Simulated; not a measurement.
**The substitutional impurity Cl_F in MgF2 (P4_2/mnm) at charge 0**

Wanted: the geometry of Cl_F at charge 0 in MgF2 (P4_2/mnm), and the states that it brings. We take a cell of 72 host atoms with 1 F taken out and 1 Cl put in.

Method: plane-wave PAW DFT, PBEsol; relaxation and single points of a defect supercell.

### Step 1. The structure

The cell holds 72 atoms: 24 Mg, 47 F and 1 Cl. Cell: a = 9.279 Å, b = 9.279 Å, c = 9.191 Å, α = 90.0°, β = 90.0°, γ = 90.0°. It derives from MgF2 (space group P4_2/mnm). Nearest the centre at fractional (0.402, 0.598, 0.500): Cl28 at 0.00 Å, Mg25 at 1.99 Å, Mg62 at 2.00 Å, Mg68 at 2.00 Å, F48 at 2.58 Å, F29 at 2.82 Å, F15 at 2.82 Å, F35 at 2.82 Å.

The host's dielectric constants go in as inputs: (2.03, 2.03, 2.06) for the electrons alone, (5.73, 5.73, 4.84) with the ions, from a response run on this crystal (DFPT, PBEsol) at that run's own cell.

The cell's shortest repeat is 9.2 Å.

### Step 2. Geometry, PBEsol

Each atom starts 0.05 Å or so off its site in a random direction: a symmetric start keeps its symmetry, and would miss off-centre moves and Jahn–Teller distortions. Forces are taken at one point at (¼, ¼, ¼).

Contents of q0.relax/input.yaml:

```yaml
crystal:
  lattice:
    - [9.27873723, 0.0, 0.0]
    - [0.0, 9.27873723, 0.0]
    - [0.0, 0.0, 9.19092355]
  atoms:
    - { symbol: Mg, position: [0.25, 0.25, 0.16666667] }
    - { symbol: Mg, position: [0.0, 0.0, 0.0] }
    - { symbol: F, position: [0.34826869, 0.34826869, 0.0] }
    - { symbol: F, position: [0.40173131, 0.09826869, 0.16666667] }
    - { symbol: F, position: [0.15173131, 0.15173131, 0.0] }
    - { symbol: F, position: [0.09826869, 0.40173131, 0.16666667] }
    - { symbol: Mg, position: [0.25, 0.25, 0.5] }
    - { symbol: Mg, position: [0.0, 0.0, 0.33333333] }
    - { symbol: F, position: [0.34826869, 0.34826869, 0.33333333] }
    - { symbol: F, position: [0.40173131, 0.09826869, 0.5] }
    - { symbol: F, position: [0.15173131, 0.15173131, 0.33333333] }
    - { symbol: F, position: [0.09826869, 0.40173131, 0.5] }
    - { symbol: Mg, position: [0.25, 0.25, 0.83333333] }
    - { symbol: Mg, position: [0.0, 0.0, 0.66666667] }
    - { symbol: F, position: [0.34826869, 0.34826869, 0.66666667] }
    - { symbol: F, position: [0.40173131, 0.09826869, 0.83333333] }
    - { symbol: F, position: [0.15173131, 0.15173131, 0.66666667] }
    - { symbol: F, position: [0.09826869, 0.40173131, 0.83333333] }
    - { symbol: Mg, position: [0.25, 0.75, 0.16666667] }
    - { symbol: Mg, position: [0.0, 0.5, 0.0] }
    - { symbol: F, position: [0.34826869, 0.84826869, 0.0] }
    - { symbol: F, position: [0.40173131, 0.59826869, 0.16666667] }
    - { symbol: F, position: [0.15173131, 0.65173131, 0.0] }
    - { symbol: F, position: [0.09826869, 0.90173131, 0.16666667] }
    - { symbol: Mg, position: [0.25, 0.75, 0.5] }
    - { symbol: Mg, position: [0.0, 0.5, 0.33333333] }
    - { symbol: F, position: [0.34826869, 0.84826869, 0.33333333] }
    - { symbol: Cl, position: [0.40173131, 0.59826869, 0.5] }
    - { symbol: F, position: [0.15173131, 0.65173131, 0.33333333] }
    - { symbol: F, position: [0.09826869, 0.90173131, 0.5] }
    - { symbol: Mg, position: [0.25, 0.75, 0.83333333] }
    - { symbol: Mg, position: [0.0, 0.5, 0.66666667] }
    - { symbol: F, position: [0.34826869, 0.84826869, 0.66666667] }
    - { symbol: F, position: [0.40173131, 0.59826869, 0.83333333] }
    - { symbol: F, position: [0.15173131, 0.65173131, 0.66666667] }
    - { symbol: F, position: [0.09826869, 0.90173131, 0.83333333] }
    - { symbol: Mg, position: [0.75, 0.25, 0.16666667] }
    - { symbol: Mg, position: [0.5, 0.0, 0.0] }
    - { symbol: F, position: [0.84826869, 0.34826869, 0.0] }
    - { symbol: F, position: [0.90173131, 0.09826869, 0.16666667] }
    - { symbol: F, position: [0.65173131, 0.15173131, 0.0] }
    - { symbol: F, position: [0.59826869, 0.40173131, 0.16666667] }
    - { symbol: Mg, position: [0.75, 0.25, 0.5] }
    - { symbol: Mg, position: [0.5, 0.0, 0.33333333] }
    - { symbol: F, position: [0.84826869, 0.34826869, 0.33333333] }
    - { symbol: F, position: [0.90173131, 0.09826869, 0.5] }
    - { symbol: F, position: [0.65173131, 0.15173131, 0.33333333] }
    - { symbol: F, position: [0.59826869, 0.40173131, 0.5] }
    - { symbol: Mg, position: [0.75, 0.25, 0.83333333] }
    - { symbol: Mg, position: [0.5, 0.0, 0.66666667] }
    - { symbol: F, position: [0.84826869, 0.34826869, 0.66666667] }
    - { symbol: F, position: [0.90173131, 0.09826869, 0.83333333] }
    - { symbol: F, position: [0.65173131, 0.15173131, 0.66666667] }
    - { symbol: F, position: [0.59826869, 0.40173131, 0.83333333] }
    - { symbol: Mg, position: [0.75, 0.75, 0.16666667] }
    - { symbol: Mg, position: [0.5, 0.5, 0.0] }
    - { symbol: F, position: [0.84826869, 0.84826869, 0.0] }
    - { symbol: F, position: [0.90173131, 0.59826869, 0.16666667] }
    - { symbol: F, position: [0.65173131, 0.65173131, 0.0] }
    - { symbol: F, position: [0.59826869, 0.90173131, 0.16666667] }
    - { symbol: Mg, position: [0.75, 0.75, 0.5] }
    - { symbol: Mg, position: [0.5, 0.5, 0.33333333] }
    - { symbol: F, position: [0.84826869, 0.84826869, 0.33333333] }
    - { symbol: F, position: [0.90173131, 0.59826869, 0.5] }
    - { symbol: F, position: [0.65173131, 0.65173131, 0.33333333] }
    - { symbol: F, position: [0.59826869, 0.90173131, 0.5] }
    - { symbol: Mg, position: [0.75, 0.75, 0.83333333] }
    - { symbol: Mg, position: [0.5, 0.5, 0.66666667] }
    - { symbol: F, position: [0.84826869, 0.84826869, 0.66666667] }
    - { symbol: F, position: [0.90173131, 0.59826869, 0.83333333] }
    - { symbol: F, position: [0.65173131, 0.65173131, 0.66666667] }
    - { symbol: F, position: [0.59826869, 0.90173131, 0.83333333] }
  host:
    repeats: [2, 2, 3]
    atoms:
      - { symbol: Mg, position: [0.5, 0.5, 0.5] }
      - { symbol: Mg, position: [0.0, 0.0, 0.0] }
      - { symbol: F, position: [0.69653738, 0.69653738, 0.0] }
      - { symbol: F, position: [0.80346262, 0.19653738, 0.5] }
      - { symbol: F, position: [0.30346262, 0.30346262, 0.0] }
      - { symbol: F, position: [0.19653738, 0.80346262, 0.5] }
basis:
  ecutwfc: 420
  xc_grid: 2
hamiltonian:
  xc: pbesol
  pseudopotentials: { kind: paw, paw: { folder: soft_1 }, xc_functional: pbe }
kpoints:
  mp_grid: { grid: [1, 1, 1], shift: [0.25, 0.25, 0.25] }
scf:
  occupations: { method: fixed }
  max_iter: 60
output:
  forces: true
  charged_corrections:
    epsilon: [2.03, 2.03, 2.06]
    static_epsilon: [5.73, 5.73, 4.84]
    defect_position: [0.401731, 0.598269, 0.5]
relax:
  f_tol: 0.02
  max_steps: 80
  random_displacement: { amplitude: 0.05, seed: 8616 }
checkpoint:
  write: "../q0.relax.run"
  compress: false
  write_wavefunctions: true
  write_every: 100000
```

Run with:

```sh
dft run input.yaml --threads 4 --pin off --max-ram 7536MiB --backend cpu --events-out ev --progress --plain --runs-dir out
```

Numbers of over 12 decimals in the logs are rounded to 6 here.

Output:

```text
[... repeated set-up lines and file paths are left out, and long positions are rounded to six places ...]
Engine: dft, aarch64-unknown-linux-gnu
Pseudopotentials: kind: paw
Pseudopotential: Mg, paw, valence charge 10, recommended cutoff 420 eV (normal), soft_1/Mg.paw
Pseudopotential: F, paw, valence charge 7, recommended cutoff 420 eV (normal), soft_1/F.paw
Pseudopotential: Cl, paw, valence charge 7, recommended cutoff 420 eV (normal), soft_1/Cl.paw
Functional definition: PBEsol
  exchange = pbesol_x
  correlation = pbesol_c
Crystal: 72 atoms, lattice volume = 791.292 Å³
Basis set: ecut = 420 eV, 15483 PW (Γ), exchange–correlation on 128×128×128 points (8 copies of the dense FFT grid, shifted against one another)
Bands: 360, of which v1, the nominal top of the filled ones, is band 288 counted from 1 (287 counted from 0)
Symmetry: 1 space group operations
k-points: 1
Non-local potential: Mg, projectors of the file, l = 0: 3, l = 1: 2, l = 2: 1
Non-local potential: F, projectors of the file, l = 0: 2, l = 1: 2, l = 2: 1
Non-local potential: Cl, projectors of the file, l = 0: 2, l = 1: 2, l = 2: 1
PAW form: soft (Blöchl's): semilocal exchange-correlation on the pseudo side does not see the compensation charge
PAW frozen core: Mg, regenerated for the run's functional, and the local potential with it (the file was generated under x = pbe(κ = 0.804, μ = 0.219515), c = pbe(β = 0.066725))
PAW frozen core: F, regenerated for the run's functional, and the local potential with it (the file was generated under x = pbe(κ = 0.804, μ = 0.219515), c = pbe(β = 0.066725))
PAW frozen core: Cl, regenerated for the run's functional, and the local potential with it (the file was generated under x = pbe(κ = 0.804, μ = 0.219515), c = pbe(β = 0.066725))
PAW one-centre angular grid: Mg, 110 points (default); XC on 64 Gauss nodes
PAW one-centre angular grid: F, 110 points (default); XC on 64 Gauss nodes
PAW one-centre angular grid: Cl, 110 points (default); XC on 64 Gauss nodes
Initial density: superposition of atomic densities (chi_scale 0.1, normalization cell, long waves kept (reshape's long-wave potential 0.27 eV rms))
Initial wavefunctions: pseudopotential atomic-orbital guess
Functional: x = pbesol(κ = 0.804, μ = 0.123457), c = pbesol(β = 0.046)
SCF iter   1: F=—  HF=-84714.792379 eV  |F-HF|=—  |Δ(HF+E_count)|=         —  Δρ=1.18e-1  dr2=7.61e1  ethr=3.10e-3  ⟨swp⟩=6.0  Hψ=1073  notcnv=0  defer=68
preconditioner: auto → Resta (q_TF=auto, 2.588 Å⁻¹)  ε∞=3.0  [insulator: Δε(μ)=5.939 eV  Ē_g=18.179 eV  n_scr=250 (ndim 8)  ℏωp=25.9 eV  f_vac=0.003  ε∞_Penn≈3.0]
SCF iter   2: F=—  HF=-84691.775937 eV  |F-HF|=—  |Δ(HF+E_count)|=    2.30e1  Δρ=4.82e-2  dr2=1.63e1  ethr=3.10e-3  ⟨swp⟩=3.0  Hψ=655  notcnv=0  defer=70
SCF iter   3: F=—  HF=-84688.507781 eV  |F-HF|=—  |Δ(HF+E_count)|=    3.27e0  Δρ=1.89e-2  dr2=3.15e0  ethr=2.84e-3  ⟨swp⟩=3.0  Hψ=652  notcnv=0  defer=68
SCF iter   4: F=—  HF=-84687.732537 eV  |F-HF|=—  |Δ(HF+E_count)|=   7.75e-1  Δρ=4.16e-3  dr2=1.73e-1  ethr=5.46e-4  ⟨swp⟩=2.0  Hψ=519  notcnv=0  defer=68
SCF iter   5: F=—  HF=-84687.738458 eV  |F-HF|=—  |Δ(HF+E_count)|=   5.92e-3  Δρ=1.51e-3  dr2=1.22e-2  ethr=3.01e-5  ⟨swp⟩=4.0  Hψ=583  notcnv=0  defer=70
SCF iter   6: F=—  HF=-84687.749296 eV  |F-HF|=—  |Δ(HF+E_count)|=   1.08e-2  Δρ=9.25e-4  dr2=3.69e-3  ethr=2.12e-6  ⟨swp⟩=2.0  Hψ=486  notcnv=0  defer=70
SCF iter   7: F=—  HF=-84687.750619 eV  |F-HF|=—  |Δ(HF+E_count)|=   1.32e-3  Δρ=1.62e-4  dr2=1.22e-4  ethr=6.41e-7  ⟨swp⟩=2.0  Hψ=554  notcnv=0  defer=70
SCF iter   8: F=—  HF=-84687.750820 eV  |F-HF|=—  |Δ(HF+E_count)|=   2.01e-4  Δρ=3.06e-5  dr2=6.62e-6  ethr=2.12e-8  ⟨swp⟩=2.0  Hψ=484  notcnv=0  defer=70
SCF iter   9: F=-84687.750828 eV  HF=-84687.750829 eV  |F-HF|=4.98e-7  |Δ(HF+E_count)|=   9.13e-6  Δρ=1.66e-5  dr2=1.25e-6  ethr=1.15e-9  ⟨swp⟩=4.0  Hψ=1085  notcnv=0
SCF 1 converged in 9 iterations: F = -84687.750828 eV  dr2 = 1.25e-6
  greatest PAW one-centre occupation: 1.000 electrons in one spin orbital (limit 2), on the Mg atom at site 67 (counted from 0), in its partial waves of l = 1
relax step   1: F+E_penalty+E_count = -84687.75082843 eV  Δ(F+E_penalty+E_count) = +0.000e0 eV  max|allowed force component| = 4.491e0 eV/Å  Δτ_max = 0.0000 Å  (9 SCF iters, dr2 threshold 1.00e-5 eV, accepted)
[... the SCF cycles and remarks between the steps are left out from here to the last step ...]
relax step   2: F+E_penalty+E_count = -84689.54106082 eV  Δ(F+E_penalty+E_count) = -1.790e0 eV  max|allowed force component| = 1.534e0 eV/Å  Δτ_max = 0.1696 Å  (6 SCF iters, dr2 threshold 1.00e-4 eV, accepted)
relax step   3: F+E_penalty+E_count = -84690.18582351 eV  Δ(F+E_penalty+E_count) = -6.448e-1 eV  max|allowed force component| = 2.046e-1 eV/Å  Δτ_max = 0.1325 Å  (6 SCF iters, dr2 threshold 1.00e-4 eV, accepted)
relax step   4: F+E_penalty+E_count = -84690.21956639 eV  Δ(F+E_penalty+E_count) = -3.374e-2 eV  max|allowed force component| = 4.527e-2 eV/Å  Δτ_max = 0.0304 Å  (6 SCF iters, dr2 threshold 2.62e-6 eV, accepted)
SCF iter   1: F=—  HF=-84690.218969 eV  |F-HF|=—  |Δ(HF+E_count)|=         —  Δρ=4.99e-4  dr2=9.01e-4  ethr=8.91e-7  ⟨swp⟩=4.0  Hψ=717  notcnv=0  defer=70
SCF iter   2: F=—  HF=-84690.218845 eV  |F-HF|=—  |Δ(HF+E_count)|=   1.23e-4  Δρ=2.60e-4  dr2=2.50e-4  ethr=1.56e-7  ⟨swp⟩=2.0  Hψ=405  notcnv=0  defer=68
SCF iter   3: F=—  HF=-84690.218805 eV  |F-HF|=—  |Δ(HF+E_count)|=   4.01e-5  Δρ=3.93e-5  dr2=6.86e-6  ethr=4.35e-8  ⟨swp⟩=2.0  Hψ=561  notcnv=0  defer=68
SCF iter   4: F=—  HF=-84690.220385 eV  |F-HF|=—  |Δ(HF+E_count)|=   1.58e-3  Δρ=1.59e-5  dr2=9.60e-7  ethr=1.19e-9  ⟨swp⟩=2.0  Hψ=548  notcnv=0  defer=68
SCF iter   5: F=-84690.220385 eV  HF=-84690.220385 eV  |F-HF|=9.26e-9  |Δ(HF+E_count)|=   1.10e-7  Δρ=4.46e-6  dr2=9.24e-8  ethr=1.74e-11  ⟨swp⟩=3.0  Hψ=1326  notcnv=0
SCF 5 converged in 5 iterations: F = -84690.220385 eV  dr2 = 9.24e-8
relax step   5: F+E_penalty+E_count = -84690.22038544 eV  Δ(F+E_penalty+E_count) = -8.191e-4 eV  max|allowed force component| = 1.016e-2 eV/Å  Δτ_max = 0.0040 Å  (5 SCF iters, accepted)
NSCF: frozen V_eff on 1 k-points
the band table was solved once a step of the walk had ended and its energy, with any forces and stress, was formed, with the checks that follow a solve (1531 applications of the Hamiltonian). They found nothing against the state; [...]
SCF converged after 5 iterations
Free energy (F): -84690.220385 eV
Harris-Foulkes:  -84690.220385 eV  (|F-HF|=9.26e-9)
Internal energy: -84690.220385 eV  (E = F + TS)
E sigma→0 (E₀):  -84690.220385 eV
Fermi energy:    3.511717 eV
--- Per-component energies (eV) ---
  E_band       = -9785.680567
  E_kinetic    = 11213.865305
  E_local      = -66019.683270  (includes V_loc(G=0)·N_el)
  E_nonlocal   = 8833.257700
  E_hartree    = 23107.012244
  E_xc         = -4342.250037
  E_vxc        = -5587.632066  (∫ρ·V_xc dr)
  E_paw        = -16917.352526  (= ΣΔE_a)
  E_vpaw       = -4439.543080  (= ΣTr[D̂ρ^β])
  E_aug_tail   = 0.029362  (compensation charges beyond the density's cutoff)
  E_ewald      = -40568.585096
  E_core_change = 3.485933  (= ΣΔE_core)
  E_smearing   = -0.000000  (= −TS)
  E_closure    = -0.000000  (closes the sum)
  Σ components = -84690.220385   (vs F -84690.220385, Δ=0.00e0)
--- Forces (eV/Å), atoms counted from 1 ---
  atom   1  Mg     0.00210299     0.00039420    -0.00017770
  atom   2  Mg     0.00070611    -0.00062100     0.00042980
  [... 12 atoms left out ...]
  atom  15  F     -0.00121577    -0.00017504     0.00068438
  [... 9 atoms left out ...]
  atom  25  Mg     0.00234156    -0.00336412    -0.00004398
  [... 2 atoms left out ...]
  atom  28  Cl    -0.01015275     0.01015744     0.00036187
  atom  29  F     -0.00009941     0.00003654    -0.00014851
  [... 3 atoms left out ...]
  atom  33  F     -0.00110327    -0.00044947    -0.00027285
  [... 1 atom left out ...]
  atom  35  F      0.00032711    -0.00004478    -0.00016910
  [... 12 atoms left out ...]
  atom  48  F      0.00196497    -0.00187268     0.00007955
  [... 13 atoms left out ...]
  atom  62  Mg     0.00150076    -0.00220433    -0.00156371
  [... 5 atoms left out ...]
  atom  68  Mg     0.00072892    -0.00208844     0.00147046
  [... 2 atoms left out ...]
  atom  71  F      0.00171844     0.00139833     0.00107861
  [... 1 atom left out ...]
  max |Σ_I F_I| component: 2.81e-5 eV/Å
--- Band table (eV) ---
  k-point 0: bands = ["-68.1475", "-68.1463", "-68.1415", "-68.1410", [... 352 left out ...] "17.8909", "17.9552", "17.9965", "18.0350"]
--- Relaxed structure (5 steps of the walk, 5 accepted, 0 SCFs on fresh bases) ---
  F+E_penalty+E_count = -84690.22038544 eV   max|allowed force component| = 1.016e-2 eV/Å
  atoms:
    - { symbol: Mg, position: [0.250646, 0.248690, 0.166113] }
    - { symbol: Mg, position: [0.001764, -0.001186, 0.000201] }
    [... 12 atoms left out ...]
    - { symbol: F, position: [0.357465, 0.339136, 0.671384] }
    [... 9 atoms left out ...]
    - { symbol: Mg, position: [0.224254, 0.776508, 0.500207] }
    [... 2 atoms left out ...]
    - { symbol: Cl, position: [0.394732, 0.604981, 0.500198] }
    - { symbol: F, position: [0.137726, 0.665341, 0.331939] }
    [... 3 atoms left out ...]
    - { symbol: F, position: [0.335540, 0.862647, 0.668459] }
    [... 1 atom left out ...]
    - { symbol: F, position: [0.137707, 0.665356, 0.668470] }
    [... 12 atoms left out ...]
    - { symbol: F, position: [0.604983, 0.395785, 0.500193] }
    [... 13 atoms left out ...]
    - { symbol: Mg, position: [0.516475, 0.484134, 0.321128] }
    [... 5 atoms left out ...]
    - { symbol: Mg, position: [0.516484, 0.484125, 0.679265] }
    [... 2 atoms left out ...]
    - { symbol: F, position: [0.661140, 0.643342, 0.671290] }
    [... 1 atom left out ...]
```

Elapsed: 69 s, on 4 threads of Arm Neoverse V1, shared host; peak memory 1.8 GiB.

Step by step:

```csv
step,energy less that of the first step (eV),largest force component (eV/Å)
1,0.0000,4.4913
2,-1.7902,1.5344
3,-2.4350,0.2046
4,-2.4687,0.0453
5,-2.4696,0.0102
```

The atoms that moved most (Å, from the sites as typed, ahead of the random displacement, the mean shift of all atoms taken out):

```csv
atom,dx,dy,dz,length
Mg25,-0.239,0.241,0.000,0.339
Mg68,0.153,-0.153,0.114,0.244
Mg62,0.153,-0.153,-0.114,0.244
F30,-0.138,0.140,0.000,0.197
F35,-0.130,0.121,0.015,0.178
F29,-0.130,0.121,-0.015,0.178
F27,-0.118,0.128,-0.014,0.175
F33,-0.118,0.128,0.015,0.175
```

The largest force component ends at 0.0102 eV/Å, within the tolerance of 0.02 eV/Å. The energy fell by 2.47 eV, counted from the randomly displaced start.

Neighbours of Cl28 at the end:

```csv
atom,distance (Å)
Mg25,2.244
Mg62,2.290
Mg68,2.290
F48,2.752
F29,2.897
F35,2.897
F33,2.900
F27,2.900
F15,2.946
F9,2.946
F65,2.951
F71,2.951
```

(Continued in part 2 of 2.)

[Logs are printed without paths, hosts, clocks, repeated set-up lines and the standing remarks that a program may print on its own settings, such as how far it seeks lower states.]

[Hosts, paths, dates, database ids (printed as entryN), source tags and the programs' standing remarks are cut or masked in the printed files.]

[A defect's name tells the site on which it was built; relaxed atoms can leave that site.]

[For some hosts the program warned that the k-mesh of the response run may be too coarse for force constants and the static dielectric constant; such warnings are not shown here.]
